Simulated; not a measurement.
# ZnS (F-43m): optical mode 2 T2, moving along [001] against strain, fitted and tested on a withheld row

The database entry behind the starting cell differs from later determinations by our own check (about 0.1 % short), so it need not match the best structure at ambient conditions.

System: ZnS (F-43m), 1 S and 1 Zn in the cell. From the study “ZnS (F-43m) under uniaxial strain along [110]”.

Method: DFT PBE, scalar-relativistic, plane waves, PAW; PAW set soft_1. Settings shared by all rows: cutoff 420 eV. These are harmonic frequencies at zero temperature: anharmonic shifts, linewidths and thermal expansion are left out. Only the zone centre was solved, so an instability at another wavevector cannot show here.

Without the LO-TO term; optical modes are counted from below at rest and tracked from member to member by their patterns, and modes that stay within 0.3 cm⁻¹ of each other stand once; labels, where given, are those at rest; the edges not held and the atoms are relaxed in each cell.

The table, with one value held back:

```csv
strain (%),"optical mode 2 T2, moving along [001] (cm⁻¹)"
-4,271.91
-3,268.85
-2,265.87
-1,262.96
0,260.14
1,?
2,254.81
3,252.32
4,249.95
```

Q: What optical mode 2 T2, moving along [001] should the row at strain = 1 % hold? Fit a suitable law to the other rows.

**Law.** A mode that keeps its pattern shifts smoothly with strain, linearly at first; a cubic holds the slope and its change. In symbols, ω = c0 + c1 x + c2 x² + c3 x³, x in %, with optical mode 2 T2, moving along [001] in cm⁻¹.

**Fit.** Least squares on 8 rows gives c0 = 260.142, c1 = -2.7702, c2 = 0.049273 and c3 = 0.0015893.

```csv
strain (%),computed,fit,computed − fit
-4,271.91,271.909,0.001
-3,268.85,268.853,-0.003
-2,265.87,265.867,0.003
-1,262.96,262.960,0.000
0,260.14,260.142,-0.002
2,254.81,254.811,-0.001
3,252.32,252.318,0.002
4,249.95,249.951,-0.001
```

At zero strain the mode shifts by -2.77 cm⁻¹, or -1.06 %, for each percent of strain.

**Prediction.** At strain = 1 % the law predicts 257.423 cm⁻¹. The computed value is 257.42 cm⁻¹, within one unit of its last digit of the prediction. The row lies between fitted rows, so this is an interpolation. The miss is of the size of the rounding of the printed values.

Wall times in the study that this comes from, which may hold more runs than are used here (PBE, ZnS, 2 atoms, cutoff 420 eV), all on 4 threads of Intel Xeon Platinum 8259CL at 2.50GHz (Skylake/Cascade Lake), shared host:

| run | k-mesh | runs | wall time |
| --- | --- | --- | --- |
| cell relaxation | 10×10×10 | 1 | 4.4 s |
| cell relaxation | 12×12×12 | 9 | 5.6 to 21 s each |
| DFPT phonons | 12×12×12 | 9 | 30 to 34 s each |

[Logs are printed without paths, hosts, clocks, repeated set-up lines and the standing remarks that a program may print on its own settings, such as how far it seeks lower states.]

[Hosts, paths, dates, database ids (printed as entryN), source tags and the programs' standing remarks are cut or masked in the printed files.]
